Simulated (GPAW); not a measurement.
# A resonance of the Se K edge of YSe (Fm-3m) against bond length

The cell was scaled uniformly, with the atoms at fixed fractional places, and the Se K spectrum of atom 2 (6 Y at 2.85 Å (octahedral, site symmetry m-3m) at V × 1) was computed each time (GPAW, LDA, excited-electron core hole (neutral cell), 8-atom cell with 5.7 Å between holes, 5×5×5 k points, dipole transitions, Gaussian full width 2.33 eV up to 4 eV, rising linearly to 3.5 eV at 25 eV). One of the maxima over 12 eV that can be followed through the series is drawn at random; its energy counts from each run's own zero, the lowest empty level, and is refined by a parabola through three grid points.

| volume | nearest distance R (Å) | maximum (eV) |
| --- | --- | --- |
| V × 0.94 | 2.793 | 26.02 |
| V × 0.97 | 2.823 | 25.39 |
| V × 1 | 2.852 | ? |
| V × 1.03 | 2.880 | 24.17 |

A scattering resonance should follow E = a + b/R². Fit this to the given rows and predict the maximum at V × 1.

With x = 1/R²: 0.12819, 0.12548 and 0.12056 Å⁻², mean 0.12474; the mean of E is 25.193 eV. Σ(x − x̄)(E − Ē) = 0.007275 and Σ(x − x̄)² = 2.992e-05, so b = 243.1 eV Å² and a = 25.193 − 243.1 × 0.12474 = -5.14 eV. The line passes the given rows within 0.02 eV. At R = 2.852 Å, x = 0.12294 and E = 24.75 eV. The run gives 24.79 eV: the interpolation misses by -0.04 eV, against a total move of 1.85 eV over the series. The offset a shouldn't be read as the rule's energy origin: the zero itself moves with volume. Over so small a range of R any smooth trend fits this form. The script folds with a Gaussian, whereas the core hole's own line is a Lorentzian, so the onset is too steep and the first peak too high. The primitive cell holds an odd number of electrons, so a spin-paired run has to come out metallic; that is right for a metal, but some such compounds are magnetic or distorted insulators.

Measured cost of this study's runs, whether or not they are used above (GPAW, LDA, YSe, cutoff 430 eV), all on 4 MPI ranks of Arm Neoverse V1, shared host:

| run | atoms | k-mesh | spectrum's k-mesh | empty bands | core hole | wall time |
| --- | --- | --- | --- | --- | --- | --- |
| SCF | 2 | 8×8×8 | – | – | – | 5.6 s |
| core-level spectrum | 8 | 5×5×5 | 5×5×5 | 133 | XCH | 52 s |
| core-level spectrum | 8 | 5×5×5 | 5×5×5 | 127 | XCH | 48 s |
| core-level spectrum | 8 | 5×5×5 | 5×5×5 | 130 | XCH | 51 s |
| core-level spectrum | 8 | 4×4×4 | 5×5×5 | 136 | XCH | 52 s |

[Hosts, paths, dates, database ids (printed as entryN), source tags and the programs' standing remarks are cut or masked in the printed files.]

[Lists of maxima count a maximum above −3 eV only where it reaches 4 % of the highest in the window and stands out from its surroundings by 2 % of it (1.5 % where it reaches 55 %); shoulders and weaker maxima are passed over, and of the rest the first, up to two pre-edge ones and the few strongest are named.]
